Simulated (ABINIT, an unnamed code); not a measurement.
## SnAs (Fm-3m): from the cell to the phonon bands

Aim: the phonon dispersion of SnAs (Fm-3m), checked by a second program.

Program: ABINIT 10.8.3. Level of theory: DFT PBE, scalar-relativistic, plane waves, PseudoDojo norm-conserving pseudopotentials. Results are calculated unless marked as measured.

The database entry behind the starting cell differs from later determinations by our own check (an axis about 0.7 % short against later determinations), so it need not match the best structure at ambient conditions.

**1. The starting structure**

The structure is cubic, space group Fm-3m (No. 225). Conventional cell: a = 5.681 Å, b = 5.681 Å, c = 5.681 Å, α = 90.00°, β = 90.00°, γ = 90.00°. Sn has 6 As at 2.84 Å nearest. As has 6 Sn at 2.84 Å nearest. Farther neighbours are not listed.

**2. A first look**

A first run with smearing and empty bands tells whether the crystal has a gap, which decides between fixed occupations and smearing later on.

probe.abi reads:

```
# ground state
tolvrs 1.0d-08
prtden 1
prtwf 1

# basis, mesh and filling
ecut 38.0
ngkpt 6 6 6
nshiftk 1
shiftk 0.0 0.0 0.0
istwfk *1
occopt 7
tsmear 0.005
nband 22
nstep 100
diemac 9.0
prtebands 0
prtgsr 0

# cell and atoms
acell 3*1.0 Angstrom
rprim 
    0.0 2.8405 2.8405
    2.8405 0.0 2.8405
    2.8405 2.8405 0.0
ntypat 2
znucl 50 33
natom 2
typat 1 2
xred 
    0.0 0.0 0.0
    0.5 0.5 0.5
pp_dirpath "./pseudo"
pseudos "Sn.upf, As.upf"
```

Launch:

```
$ OMP_NUM_THREADS=1 mpirun -n 16 abinit probe.abi > probe.log
```

Numbers of over 12 decimals in the logs are rounded to 6 here.

probe.abo, the main output file:

```text
[banners, grids, parts of the stress and lines that vanish by symmetry left out]
- input  file    -> probe.abi
- output file    -> probe.abo
- root for input  files -> probei
[...]
Symmetries : space group Fm -3 m (#225); Bravais cF (face-center cubic)
[...]
mpw =        3486          nfft =       91125          nkpt =          16
[...]
== DATASET  1 ==================================================================
[...]
cutoff_energies: {ecut:  38.0, pawecutdg:  -1.0, }
[...]
ETOT  1  -184.25630809021    -1.843E+02 9.902E-01 2.193E+01
 ETOT  2  -184.87164919706    -6.153E-01 9.846E-03 2.262E+01
 ETOT  3  -184.87486811004    -3.219E-03 9.911E-03 3.398E+00
 ETOT  4  -184.87538245882    -5.143E-04 8.724E-03 6.948E-02
 ETOT  5  -184.87538822793    -5.769E-06 2.087E-03 1.080E-02
 ETOT  6  -184.87538972054    -1.493E-06 1.191E-03 3.176E-04
 ETOT  7  -184.87538975259    -3.205E-08 4.833E-04 4.321E-05
 ETOT  8  -184.87538975845    -5.860E-09 3.200E-04 1.199E-08
 ETOT  9  -184.87538975845    -5.940E-12 3.667E-04 1.129E-10
 At SCF step    9       vres2   =  1.13E-10 < tolvrs=  1.00E-08 =>converged.
[...]
sigma(1 1)= -1.31573849E-04  sigma(3 2)=  0.00000000E+00
  sigma(2 2)= -1.31573849E-04  sigma(3 1)=  0.00000000E+00
  sigma(3 3)= -1.31573849E-04  sigma(2 1)=  0.00000000E+00
[...]
convergence: {deltae: -5.940E-12, res2:  1.129E-10, residm:  3.667E-04, diffor: null, }
etotal    :  -1.84875390E+02
[...]
sigma(1 1)= -1.31573849E-04  sigma(3 2)=  0.00000000E+00
  sigma(2 2)= -1.31573849E-04  sigma(3 1)=  0.00000000E+00
  sigma(3 3)= -1.31573849E-04  sigma(2 1)=  0.00000000E+00
[...]
- sigma(1 1)= -3.87103629E+00  sigma(3 2)=  0.00000000E+00
- sigma(2 2)= -3.87103629E+00  sigma(3 1)=  0.00000000E+00
- sigma(3 3)= -3.87103629E+00  sigma(2 1)=  0.00000000E+00
[...]
fcart     -0.0000000000E+00 -0.0000000000E+00 -0.0000000000E+00
           strten     -1.3157384923E-04 -1.3157384923E-04 -1.3157384923E-04
================================================================================

[key lines of the parts left out:]
pressure_GPa:   3.8710E+00
```

The job ended after 9.6 s (16 MPI ranks of Arm Neoverse N1, shared host).

Numbers from this step:

- volume per atom: 22.92 Å³
- pressure: 3.871 GPa
- gap on the k-mesh: 0 eV

No gap opens on this mesh, so smearing is kept; the printed pressure holds the stress of the finite basis too.

**3. Relaxation**

The harmonic expansion needs vanishing forces, and a free crystal bears no stress, so cell and atoms are brought to rest. Stress is more sensitive to the basis than forces are: the last 3 Ha under the cutoff are smoothed with ecutsm, and the cutoff is raised above that of the later runs.

relax.abi reads:

```
# relaxation
ionmov 2
optcell 2
dilatmx 1.08
ntime 40
tolmxf 1.0d-05
tolvrs 1.0d-14
prtwf 0
prtden 0
chksymtnons 0

# basis, mesh and filling
ecut 47.0
ecutsm 3.0
ngkpt 8 8 8
nshiftk 1
shiftk 0.0 0.0 0.0
istwfk *1
occopt 7
tsmear 0.01
nband 22
nstep 100
diemac 1000000.0
prtebands 0
prtgsr 0

# cell and atoms
acell 3*1.0 Angstrom
rprim 
    0.0 2.8405 2.8405
    2.8405 0.0 2.8405
    2.8405 2.8405 0.0
ntypat 2
znucl 50 33
natom 2
typat 1 2
xred 
    0.0 0.0 0.0
    0.5 0.5 0.5
pp_dirpath "./pseudo"
pseudos "Sn.upf, As.upf"
```

Launch:

```
$ OMP_NUM_THREADS=1 mpirun -n 16 abinit relax.abi > relax.log
```

relax.abo, the main output file:

```text
[banners, grids, parts of the stress and lines that vanish by symmetry left out]
- input  file    -> relax.abi
- output file    -> relax.abo
- root for input  files -> relaxi
[...]
Symmetries : space group Fm -3 m (#225); Bravais cF (face-center cubic)
[...]
mpw =        6022          nfft =      157464          nkpt =          29
[...]
== DATASET  1 ==================================================================
[...]
-    --> not optimal distribution: autoparal keyword recommended in input file <--
[...]
cutoff_energies: {ecut:  47.0, pawecutdg:  -1.0, }
[...]
ETOT  1  -184.19912084336    -1.842E+02 1.225E+00 4.639E+01
 ETOT  2  -184.87331072345    -6.742E-01 1.955E-02 3.315E+01
 ETOT  3  -184.87621394455    -2.903E-03 6.880E-03 3.894E+00
 ETOT  4  -184.87654648921    -3.325E-04 3.886E-03 6.549E-02
 ETOT  5  -184.87654890485    -2.416E-06 8.103E-04 6.443E-03
[...]
At SCF step   12       vres2   =  1.27E-15 < tolvrs=  1.00E-14 =>converged.
[...]
sigma(1 1)= -1.71566578E-04  sigma(3 2)=  0.00000000E+00
  sigma(2 2)= -1.71566578E-04  sigma(3 1)=  0.00000000E+00
  sigma(3 3)= -1.71566578E-04  sigma(2 1)=  0.00000000E+00
[...]
convergence: {deltae: -8.811E-12, res2:  1.273E-15, residm:  2.001E-04, diffor: null, }
etotal    :  -1.84876549E+02
[...]
ETOT  1  -184.87099849527    -1.849E+02 8.152E-05 1.022E+02
[...]
At SCF step   11       vres2   =  1.57E-15 < tolvrs=  1.00E-14 =>converged.
[...]
sigma(1 1)= -1.28416585E-04  sigma(3 2)=  0.00000000E+00
  sigma(2 2)= -1.28416585E-04  sigma(3 1)=  0.00000000E+00
  sigma(3 3)= -1.28416585E-04  sigma(2 1)=  0.00000000E+00
[...]
convergence: {deltae: -7.987E-12, res2:  1.570E-15, residm:  1.663E-05, diffor: null, }
etotal    :  -1.84877268E+02
[...]
ETOT  1  -184.81216500958    -1.848E+02 1.871E-04 1.054E+03
[...]
At SCF step   12       vres2   =  3.44E-15 < tolvrs=  1.00E-14 =>converged.
[...]
sigma(1 1)= -1.05633515E-05  sigma(3 2)=  0.00000000E+00
  sigma(2 2)= -1.05633515E-05  sigma(3 1)=  0.00000000E+00
  sigma(3 3)= -1.05633515E-05  sigma(2 1)=  0.00000000E+00
[...]
convergence: {deltae: -7.390E-13, res2:  3.444E-15, residm:  1.546E-07, diffor: null, }
etotal    :  -1.84878308E+02
[...]
ETOT  1  -184.87773535251    -1.849E+02 2.947E-06 9.076E+00
[...]
At SCF step   11       vres2   =  2.15E-16 < tolvrs=  1.00E-14 =>converged.
[...]
sigma(1 1)= -7.95596578E-07  sigma(3 2)=  0.00000000E+00
  sigma(2 2)= -7.95596578E-07  sigma(3 1)=  0.00000000E+00
  sigma(3 3)= -7.95596578E-07  sigma(2 1)=  0.00000000E+00
[...]
convergence: {deltae: -1.125E-11, res2:  2.152E-16, residm:  4.186E-08, diffor: null, }
etotal    :  -1.84878316E+02
[...]
ETOT  1  -184.87831225192    -1.849E+02 8.970E-08 6.053E-02
[...]
ETOT  9  -184.87831612957     4.349E-12 1.164E-09 5.369E-14
 ETOT 10  -184.87831612956     1.111E-11 4.934E-10 1.815E-16
 At SCF step   10       vres2   =  1.81E-16 < tolvrs=  1.00E-14 =>converged.
[...]
sigma(1 1)= -5.88338652E-09  sigma(3 2)=  0.00000000E+00
  sigma(2 2)= -5.88338652E-09  sigma(3 1)=  0.00000000E+00
  sigma(3 3)= -5.88338652E-09  sigma(2 1)=  0.00000000E+00
[...]
convergence: {deltae:  1.111E-11, res2:  1.815E-16, residm:  4.934E-10, diffor: null, }
etotal    :  -1.84878316E+02
[...]
At Broyd/MD step   5, gradients are converged :
[...]
sigma(1 1)= -5.88338652E-09  sigma(3 2)=  0.00000000E+00
  sigma(2 2)= -5.88338652E-09  sigma(3 1)=  0.00000000E+00
  sigma(3 3)= -5.88338652E-09  sigma(2 1)=  0.00000000E+00
[...]
- sigma(1 1)= -1.73095207E-04  sigma(3 2)=  0.00000000E+00
- sigma(2 2)= -1.73095207E-04  sigma(3 1)=  0.00000000E+00
- sigma(3 3)= -1.73095208E-04  sigma(2 1)=  0.00000000E+00
[...]
fcart     -0.0000000000E+00 -0.0000000000E+00 -0.0000000000E+00
           strten     -5.8833865176E-09 -5.8833865176E-09 -5.8833865245E-09
================================================================================

[key lines of the parts left out:]
pressure_GPa:   1.7310E-04
Total energy (etotal) [Ha]= -1.84878316129558E+02
```

Wall time 1.9 min (16 MPI ranks); 30 min of CPU time.

Step by step:

```csv
step,energy less that of the first step (eV),largest force (eV/Å),volume (Å³)
1,0.0000,0.0000,45.84
2,-0.0196,0.0000,46.55
3,-0.0478,0.0000,48.85
4,-0.0481,0.0000,49.07
5,-0.0481,0.0000,49.09
```

```csv
"conventional cell, symmetrised",before,after,change
a (Å),5.681,5.812,+2.3 %
b (Å),5.681,5.812,+2.3 %
c (Å),5.681,5.812,+2.3 %
volume (Å³/atom),22.92,24.55,+7.1 %
```

The relaxed structure:

```xyz
2
Lattice="0.0000 2.9062 2.9062 2.9062 0.0000 2.9062 2.9062 2.9062 0.0000" Properties=species:S:1:pos:R:3 pbc="T T T"
Sn    0.0000    0.0000    0.0000
As    2.9062    2.9062    2.9062
```

This step gave:

- volume per atom: 24.55 Å³
- pressure: 1.73e-4 GPa

The volume changes by +7.1 % in this run and stands +7.1 % from the first cell.

**4. Self-consistent run for the response**

The response is built on these wavefunctions, so the potential is converged far more tightly than an energy would need. Smearing stays on, as the first look found no gap above 0.3 eV.

gs.abi reads:

```
# ground state
tolvrs 1.0d-16
prtden 1
prtwf 1

# basis, mesh and filling
ecut 38.0
ngkpt 8 8 8
nshiftk 1
shiftk 0.0 0.0 0.0
istwfk *1
occopt 7
tsmear 0.01
nband 22
nstep 100
diemac 1000000.0
prtebands 0
prtgsr 0

# cell and atoms
acell 3*1.0 Angstrom
rprim 
    0.0 2.906180371 2.906180371
    2.906180371 0.0 2.906180371
    2.906180371 2.906180371 0.0
ntypat 2
znucl 50 33
natom 2
typat 1 2
xred 
    0.0 0.0 0.0
    0.5 0.5 0.5
pp_dirpath "./pseudo"
pseudos "Sn.upf, As.upf"
```

Launch:

```
$ OMP_NUM_THREADS=1 mpirun -n 16 abinit gs.abi > gs.log
```

gs.abo, the main output file:

```text
[banners, grids, parts of the stress and lines that vanish by symmetry left out]
- input  file    -> gs.abi
- output file    -> gs.abo
- root for input  files -> gsi
[...]
Symmetries : space group Fm -3 m (#225); Bravais cF (face-center cubic)
[...]
mpw =        3727          nfft =       91125          nkpt =          29
[...]
== DATASET  1 ==================================================================
[...]
-    --> not optimal distribution: autoparal keyword recommended in input file <--
[...]
cutoff_energies: {ecut:  38.0, pawecutdg:  -1.0, }
[...]
ETOT  1  -184.08599355569    -1.841E+02 1.046E+00 1.983E+01
 ETOT  2  -184.87407850420    -7.881E-01 2.895E-02 2.337E+01
 ETOT  3  -184.87732050326    -3.242E-03 1.803E-02 4.060E+00
 ETOT  4  -184.87793884719    -6.183E-04 4.260E-03 7.937E-02
 ETOT  5  -184.87794473436    -5.887E-06 2.332E-03 7.219E-03
[...]
ETOT 12  -184.87794577884     7.077E-12 2.013E-04 1.840E-15
 ETOT 13  -184.87794577884     2.103E-12 1.792E-04 6.981E-18
 At SCF step   13       vres2   =  6.98E-18 < tolvrs=  1.00E-16 =>converged.
[...]
sigma(1 1)=  2.61648410E-05  sigma(3 2)=  0.00000000E+00
  sigma(2 2)=  2.61648410E-05  sigma(3 1)=  0.00000000E+00
  sigma(3 3)=  2.61648410E-05  sigma(2 1)=  0.00000000E+00
[...]
convergence: {deltae:  2.103E-12, res2:  6.981E-18, residm:  1.792E-04, diffor: null, }
etotal    :  -1.84877946E+02
[...]
sigma(1 1)=  2.61648410E-05  sigma(3 2)=  0.00000000E+00
  sigma(2 2)=  2.61648410E-05  sigma(3 1)=  0.00000000E+00
  sigma(3 3)=  2.61648410E-05  sigma(2 1)=  0.00000000E+00
[...]
- sigma(1 1)=  7.69796199E-01  sigma(3 2)=  0.00000000E+00
- sigma(2 2)=  7.69796199E-01  sigma(3 1)=  0.00000000E+00
- sigma(3 3)=  7.69796199E-01  sigma(2 1)=  0.00000000E+00
[...]
fcart     -0.0000000000E+00 -0.0000000000E+00 -0.0000000000E+00
           strten      2.6164840992E-05  2.6164840992E-05  2.6164840992E-05
================================================================================

[key lines of the parts left out:]
pressure_GPa:  -7.6980E-01
```

Run time: 19 s. Hardware: 16 MPI ranks; 5.1 min of CPU time.

This step gave:

* pressure: -0.7698 GPa

The cell stands at -0.77 GPa: the relaxation ran with a smoothed and higher cutoff, and the difference is a stress of the finite basis.

(Continued in part 2 of 4.)

[Host names and launcher messages were left out of these logs when they were recorded.]

[Logs are printed without paths, hosts, clocks, repeated set-up lines and the standing remarks that a program may print on its own settings, such as how far it seeks lower states.]

[Hosts, paths, dates, database ids (printed as entryN), source tags and the programs' standing remarks are cut or masked in the printed files.]
